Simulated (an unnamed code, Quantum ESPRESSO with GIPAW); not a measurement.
# CaClF (Rorisite): relaxing the structure ahead of an NMR calculation

Aim: relax the atoms of CaClF (Rorisite) and see how far that moves its NMR shieldings.

The geometry is computed with Quantum ESPRESSO with GIPAW 8.0dev (patched build); DFT, PBEsol, plane-wave PAW (pslibrary 1.0.0 recipes), relaxation.

## (1) The starting structure

Symmetry: P4/nmm, No. 129, tetragonal system. Conventional cell: a = 3.894 Å, b = 3.894 Å, c = 6.818 Å, α = 90.00°, β = 90.00°, γ = 90.00°. Nearest to Ca lie 4 F at 2.36 Å and 5 Cl at 2.96 to 3.05 Å. Cl has 5 Ca at 2.96 to 3.05 Å nearest. Nearest to F lie 4 Ca at 2.36 Å. Farther neighbours and most contacts between anions are not listed.

## (2) Relaxation

The atoms that the input leaves free are moved downhill until their forces fall under the threshold; the cell stays fixed.

Input file relax.in:

```
&control
  calculation = 'relax'
  prefix = 'x'
  outdir = './tmp/'
  pseudo_dir = './'
  nstep = 50
  forc_conv_thr = 6.0d-04
  etot_conv_thr = 1.0d-05
/
&system
  ibrav = 0
  nat = 6
  ntyp = 3
  ecutwfc = 50
  ecutrho = 330
  nbnd = 24
/
&electrons
  conv_thr = 1.0d-08
  mixing_beta = 0.7
  electron_maxstep = 100
/
&ions
/
ATOMIC_SPECIES
  Ca 40.078 Ca.pbesol-spn-kjpaw_psl.1.0.0-gipaw.UPF
  Cl 35.450 Cl.pbesol-n-kjpaw_psl.1.0.0-gipaw.UPF
  F 18.998 F.pbesol-n-kjpaw_psl.1.0.0-gipaw.UPF
CELL_PARAMETERS angstrom
  3.89400000 0.00000000 0.00000000
  0.00000000 3.89400000 0.00000000
  0.00000000 0.00000000 6.81800000
ATOMIC_POSITIONS crystal
  Ca 0.00000000 0.50000000 0.80380000
  Ca 0.50000000 0.00000000 0.19620000
  Cl 0.00000000 0.50000000 0.35680000
  Cl 0.50000000 0.00000000 0.64320000
  F 0.50000000 0.50000000 0.00000000
  F 0.00000000 0.00000000 0.00000000
K_POINTS automatic
  4 4 2 0 0 0
```

Launch:

```bash
> mpirun -np 4 pw.x -nk 4 -in relax.in > relax.out
```

The log of the run:

```text
using ibrav=0 with symmetry is DISCOURAGED, use correct ibrav instead

     bravais-lattice index     =            0
     lattice parameter (alat)  =       7.3586  a.u.
     unit-cell volume          =     697.6627 (a.u.)^3
     number of atoms/cell      =            6
     number of atomic types    =            3
     number of electrons       =        48.00
     number of Kohn-Sham states=           24
     kinetic-energy cutoff     =      50.0000  Ry
     charge density cutoff     =     330.0000  Ry
     scf convergence threshold =      1.0E-08
     mixing beta               =       0.7000
     number of iterations used =            8  plain     mixing
     energy convergence thresh.=      1.0E-05
     force convergence thresh. =      6.0E-04
     Exchange-correlation= SLA-PW-PSX-PSC
                           (   1   4  10   8   0   0   0)
     nstep                     =           50

     celldm(1)=   7.358594  celldm(2)=   0.000000  celldm(3)=   0.000000
     celldm(4)=   0.000000  celldm(5)=   0.000000  celldm(6)=   0.000000

     crystal axes: (cart. coord. in units of alat)
               a(1) = (   1.000000   0.000000   0.000000 )
               a(2) = (   0.000000   1.000000   0.000000 )
               a(3) = (   0.000000   0.000000   1.750899 )

     reciprocal axes: (cart. coord. in units 2 pi/alat)
               b(1) = (  1.000000  0.000000  0.000000 )
               b(2) = (  0.000000  1.000000  0.000000 )
               b(3) = (  0.000000  0.000000  0.571135 )

     PseudoPot. # 1 for Ca read from file:
     ./Ca.pbesol-spn-kjpaw_psl.1.0.0-gipaw.UPF

     PseudoPot. # 2 for Cl read from file:
     ./Cl.pbesol-n-kjpaw_psl.1.0.0-gipaw.UPF

     PseudoPot. # 3 for F  read from file:
     ./F.pbesol-n-kjpaw_psl.1.0.0-gipaw.UPF

     atomic species   valence    mass     pseudopotential
     Ca               10.00    40.07800     Ca( 1.00)
     Cl                7.00    35.45000     Cl( 1.00)
     F                 7.00    18.99800     F ( 1.00)

     16 Sym. Ops., with inversion, found ( 8 have fractional translation)

   Cartesian axes

     site n.     atom                  positions (alat units)
         1        Ca     tau(   1) = (   0.0000000   0.5000000   1.4073725  )
         2        Ca     tau(   2) = (   0.5000000   0.0000000   0.3435263  )
         3        Cl     tau(   3) = (   0.0000000   0.5000000   0.6247207  )
         4        Cl     tau(   4) = (   0.5000000   0.0000000   1.1261781  )
         5        F      tau(   5) = (   0.5000000   0.5000000   0.0000000  )
         6        F      tau(   6) = (   0.0000000   0.0000000   0.0000000  )

     number of k points=    12
                       cart. coord. in units 2pi/alat
        k(    1) = (   0.0000000   0.0000000   0.0000000), wk =   0.0625000
        k(    2) = (   0.0000000   0.0000000  -0.2855676), wk =   0.0625000
        k(    3) = (   0.0000000   0.2500000   0.0000000), wk =   0.2500000
        k(    4) = (   0.0000000   0.2500000  -0.2855676), wk =   0.2500000
        k(    5) = (   0.0000000  -0.5000000   0.0000000), wk =   0.1250000
        k(    6) = (   0.0000000  -0.5000000  -0.2855676), wk =   0.1250000
        k(    7) = (   0.2500000   0.2500000   0.0000000), wk =   0.2500000
        k(    8) = (   0.2500000   0.2500000  -0.2855676), wk =   0.2500000
        k(    9) = (   0.2500000  -0.5000000   0.0000000), wk =   0.2500000
        k(   10) = (   0.2500000  -0.5000000  -0.2855676), wk =   0.2500000
        k(   11) = (  -0.5000000  -0.5000000   0.0000000), wk =   0.0625000
        k(   12) = (  -0.5000000  -0.5000000  -0.2855676), wk =   0.0625000

     Dense  grid:    70651 G-vectors     FFT dimensions: (  48,  48,  75)

     Smooth grid:    33357 G-vectors     FFT dimensions: (  36,  36,  60)

     Check: negative core charge=   -0.000002

     Initial potential from superposition of free atoms

     starting charge      47.9908, renormalised to      48.0000
     Starting wfcs are   32 randomized atomic wfcs

     Self-consistent Calculation

     iteration #  1     ecut=    50.00 Ry     beta= 0.70
     Davidson diagonalization with overlap
     ethr =  1.00E-02,  avg # of iterations =  1.8

     total energy              =    -537.63589635 Ry
     estimated scf accuracy    <       0.51904693 Ry

     iteration #  2     ecut=    50.00 Ry     beta= 0.70
     Davidson diagonalization with overlap
     ethr =  1.08E-03,  avg # of iterations =  6.3

     total energy              =    -537.88255605 Ry
     estimated scf accuracy    <       0.76762279 Ry

     iteration #  3     ecut=    50.00 Ry     beta= 0.70
     Davidson diagonalization with overlap
     ethr =  1.08E-03,  avg # of iterations =  4.2

     total energy              =    -538.00914387 Ry
     estimated scf accuracy    <       0.02217977 Ry

     iteration #  4     ecut=    50.00 Ry     beta= 0.70
     Davidson diagonalization with overlap
     ethr =  4.62E-05,  avg # of iterations =  6.2

     total energy              =    -538.03354325 Ry
     estimated scf accuracy    <       0.00264278 Ry

     iteration #  5     ecut=    50.00 Ry     beta= 0.70
     Davidson diagonalization with overlap
     ethr =  5.51E-06,  avg # of iterations =  6.5

     total energy              =    -538.03548643 Ry
     estimated scf accuracy    <       0.00109525 Ry

[...]
Diagonalizing with lowered threshold

[...]
End of self-consistent calculation
     [one-electron energies left out]

!    total energy              =    -538.03601390 Ry
     total all-electron energy =     -4960.918177 Ry
[...]
The total energy is the sum of the following terms:
     one-electron contribution =    -119.94122114 Ry
     hartree contribution      =      84.46520238 Ry
     xc contribution           =     -64.64078277 Ry
     ewald contribution        =    -211.42474643 Ry
     one-center paw contrib.   =    -226.49446594 Ry

     convergence has been achieved in   7 iterations

     Forces acting on atoms (cartesian axes, Ry/au):

[...]
Total force =     0.001652     Total SCF correction =     0.000063
     Energy error            =      4.1E-06 Ry
     Gradient error          =      1.1E-03 Ry/Bohr

     number of scf cycles    =   6
     number of bfgs steps    =   5

     energy             old  =    -538.0360097865 Ry
     energy             new  =    -538.0360139019 Ry

     CASE: energy            _new < energy            _old

     new trust radius        =       0.0023497298 bohr
     new conv_thr            =            1.0E-10 Ry

ATOMIC_POSITIONS (crystal)
[...]
XML data file
     NEW-OLD atomic charge density approx. for the potential

     Check: negative core charge=   -0.000002

     Self-consistent Calculation

[...]
Threshold (ethr) on eigenvalues was too large:
     Diagonalizing with lowered threshold

[...]
End of self-consistent calculation
     [one-electron energies left out]

!    total energy              =    -538.03601760 Ry
     total all-electron energy =     -4960.918181 Ry
[...]
The total energy is the sum of the following terms:
     one-electron contribution =    -120.05895707 Ry
     hartree contribution      =      84.52341574 Ry
     xc contribution           =     -64.64119438 Ry
     ewald contribution        =    -211.36480759 Ry
     one-center paw contrib.   =    -226.49447430 Ry

     convergence has been achieved in   8 iterations

     Forces acting on atoms (cartesian axes, Ry/au):

[...]
Total force =     0.001491     Total SCF correction =     0.000005
     Energy error            =      3.7E-06 Ry
     Gradient error          =      9.3E-04 Ry/Bohr

     number of scf cycles    =   7
     number of bfgs steps    =   6

     energy             old  =    -538.0360139019 Ry
     energy             new  =    -538.0360175957 Ry

     CASE: energy            _new < energy            _old

     new trust radius        =       0.0035245947 bohr
     new conv_thr            =            1.0E-10 Ry

ATOMIC_POSITIONS (crystal)
[...]
XML data file
     NEW-OLD atomic charge density approx. for the potential

     Check: negative core charge=   -0.000002

     Self-consistent Calculation

[...]
Threshold (ethr) on eigenvalues was too large:
     Diagonalizing with lowered threshold

[...]
total energy              =    -538.03602232 Ry
[...]
iteration #  3     ecut=    50.00 Ry     beta= 0.70
     Davidson diagonalization with overlap
     ethr =  2.84E-10,  avg # of iterations =  4.4

     total energy              =    -538.03602236 Ry
     estimated scf accuracy    <          6.2E-09 Ry

     iteration #  4     ecut=    50.00 Ry     beta= 0.70
     Davidson diagonalization with overlap
     ethr =  1.30E-11,  avg # of iterations =  6.5

     total energy              =    -538.03602237 Ry
     estimated scf accuracy    <          2.2E-09 Ry

     iteration #  5     ecut=    50.00 Ry     beta= 0.70
     Davidson diagonalization with overlap
     ethr =  4.68E-12,  avg # of iterations =  4.2

     total energy              =    -538.03602237 Ry
     estimated scf accuracy    <          2.0E-10 Ry

     iteration #  6     ecut=    50.00 Ry     beta= 0.70
     Davidson diagonalization with overlap
     ethr =  4.12E-13,  avg # of iterations =  7.2

     total energy              =    -538.03602237 Ry
     estimated scf accuracy    <          3.2E-10 Ry

     iteration #  7     ecut=    50.00 Ry     beta= 0.70
     Davidson diagonalization with overlap
     ethr =  4.12E-13,  avg # of iterations =  2.0

     End of self-consistent calculation
     [one-electron energies left out]

!    total energy              =    -538.03602237 Ry
     total all-electron energy =     -4960.918185 Ry
     estimated scf accuracy    <          8.0E-11 Ry

     The total energy is the sum of the following terms:
     one-electron contribution =    -120.17447212 Ry
     hartree contribution      =      84.58137586 Ry
     xc contribution           =     -64.64156252 Ry
     ewald contribution        =    -211.30687826 Ry
     one-center paw contrib.   =    -226.49448532 Ry

     convergence has been achieved in   7 iterations

     Forces acting on atoms (cartesian axes, Ry/au):

[...]
atom    2 type  1   force =     0.00000000    0.00000000    0.00051425
     atom    3 type  2   force =     0.00000000    0.00000000   -0.00059707
     atom    4 type  2   force =     0.00000000    0.00000000    0.00059707
     atom    5 type  3   force =     0.00000000    0.00000000    0.00000000
     atom    6 type  3   force =     0.00000000    0.00000000    0.00000000

     Total force =     0.001114     Total SCF correction =     0.000057
     Energy error            =      4.8E-06 Ry
     Gradient error          =      6.0E-04 Ry/Bohr

     bfgs converged in   8 scf cycles and   7 bfgs steps
     (criteria: energy <  1.0E-05 Ry, force <  6.0E-04 Ry/Bohr)

     End of BFGS Geometry Optimization

     Final energy             =    -538.0360223710 Ry

     File ./tmp/x.bfgs deleted, as requested
Begin final coordinates

ATOMIC_POSITIONS (crystal)
[...]
Ca               0.5000000000        0.0000000000        0.1930818373
Cl               0.0000000000        0.5000000000        0.3553784780
Cl               0.5000000000        0.0000000000        0.6446215220
F                0.5000000000        0.5000000000        0.0000000000
F                0.0000000000        0.0000000000        0.0000000000
End final coordinates

     XML data file, charge density, pseudopotentials, collected wavefunctions

   JOB DONE.
```

It took 2 min on 4 MPI ranks of Arm Neoverse V1, shared host; peak memory 0.65 GiB.

Relaxation path:

```
step  energy less that of the first step (eV)  largest force (eV/Å)
   1                                   0.0000                0.1494
   2                                  -0.0009                0.1280
   3                                  -0.0017                0.1017
   4                                  -0.0026                0.0600
   5                                  -0.0032                0.0321
   6                                  -0.0033                0.0287
   7                                  -0.0033                0.0239
   8                                  -0.0034                0.0154
```

The atoms that moved most (Å):

```
atom     dx     dy      dz  length
 Ca1  0.000  0.000   0.021   0.021
 Ca2  0.000  0.000  -0.021   0.021
 Cl3  0.000  0.000  -0.010   0.010
 Cl4  0.000  0.000   0.010   0.010
```

The relaxed structure:

```
Ca Cl F
1.0
     3.89400    0.00000    0.00000
     0.00000    3.89400    0.00000
     0.00000    0.00000    6.81800
Ca Cl F
2 2 2
Direct
  0.00000 0.50000 0.80692
  0.50000 0.00000 0.19308
  0.00000 0.50000 0.35538
  0.50000 0.00000 0.64462
  0.50000 0.50000 0.00000
  0.00000 0.00000 0.00000
```

The relaxation ends 0.6 meV an atom lower, with a largest force of 0.015 eV/Å.

## (3) Shieldings on the relaxed structure

The current that a uniform magnetic field induces gives the shielding at each nucleus.

pw.x and gipaw.x (a patched development version of Quantum ESPRESSO), PBEsol, 55 Ry, mesh 4×4×3.

Input file nmr.in:

```
&inputgipaw
  job = 'nmr'
  prefix = 'x'
  tmp_dir = './tmp/'
  restart_mode = 'from_scratch'
  verbosity = 'low'
  q_gipaw = 0.01
  spline_ps = .true.
  conv_threshold = 1.0d-11
  use_nmr_macroscopic_shape = .false.
  pawproj(1) = .true.
  pawproj(2) = .true.
  pawproj(3) = .true.
/
```

Launch:

```bash
> mpirun -np 4 gipaw.x -in nmr.in > nmr.out
```

The log of the run:

```text
[banner, memory and clock lines left out]
[a note of our patched build left out]

     Parallelizing q-star over 1 images

     IMPORTANT: XC functional enforced from input :
     Exchange-correlation= PBESOL
                           (   1   4  10   8   0   0   0)
     Any further DFT definition will be discarded
     Please, verify this is what you really want

     Check: negative core charge=   -0.000002
[...]
projs nearly linearly dependent: l=0  n1,n2= 1, 2  s=  0.99168239
[...]
alpha_pv=     75.6208 eV

     spline_ps is .false., expect some extrapolation errors

     q-space interpolation up to    66.00 Rydberg

     GIPAW job: nmr
     NMR macroscopic correction: no
[...]
Computing the magnetic susceptibility     isolve=0    ethr=  0.1000E-10
     Starting from scratch
     k-point #    1 of    12      pool #  1    cpu time:       1.3
[...]
End of magnetic susceptibility calculation

     f-sum rule (1st term):
           -47.5243          0.0000          0.0000
[...]
Atom  5  F   pos: (  0.500000  0.500000  0.000000)  para_lq sigma:        -314.10
[...]
Atom  6  F   pos: (  0.000000  0.000000  0.000000)  para_lq sigma:        -314.10
[...]
Total NMR chemical shifts in ppm: ---------------------------------------
     (adopting the Simpson convention for anisotropy and asymmetry)-----------

     Atom  1  Ca  pos: (  0.000000  0.500000  1.412832)  Total sigma:        1116.96
[...]
Ca      1    anisotropy:    -25.34    eta:    0.0000
[...]
Atom  2  Ca  pos: (  0.500000  0.000000  0.338067)  Total sigma:        1116.96
[...]
Atom  3  Cl  pos: (  0.000000  0.500000  0.622232)  Total sigma:         745.85
[...]
Cl      3    anisotropy:     -9.50    eta:    0.0000
[...]
Atom  4  Cl  pos: (  0.500000  0.000000  1.128667)  Total sigma:         745.85
[...]
Atom  5  F   pos: (  0.500000  0.500000  0.000000)  Total sigma:         169.77
[...]
F       5    anisotropy:     40.85    eta:    0.0000
[...]
Atom  6  F   pos: (  0.000000  0.000000  0.000000)  Total sigma:         169.77
[...]
```

The job ended after 3.5 min (4 MPI ranks; peak memory 0.42 GiB).

Before and after:

```
site  atom no.  mean bond before (Å)  after (Å)  σ_iso before (ppm)  after (ppm)
  Ca         1                 2.705      2.706              1117.4       1117.0
  Cl         3                 2.980      2.990               743.1        745.8
   F         5                 2.362      2.350               171.8        169.8
```

## (4) Outcome

```yaml
sigma_iso_of_ca: 1117 ppm
sigma_iso_of_cl: 745.8 ppm
sigma_iso_of_f: 169.8 ppm
```

**Reading.** The largest change of shielding is +2.8 ppm, on Cl. The largest move of an atom is 0.021 Å in the cell's frame. Semilocal functionals place the empty 3d states of Ca too low, which is known to deshield neighbouring F too much. This build of gipaw.x prints that it is not audited and that its numbers are no references by themselves. The session's other runs are not shown; 0 of its 18 runs failed.

[Banner, clock, file and message-heading lines were taken out of the pw.x and gipaw.x logs.]

[Logs are printed without paths, hosts, clocks, repeated set-up lines and the standing remarks that a program may print on its own settings, such as how far it seeks lower states.]

[Hosts, paths, dates, database ids (printed as entryN), source tags and the programs' standing remarks are cut or masked in the printed files.]
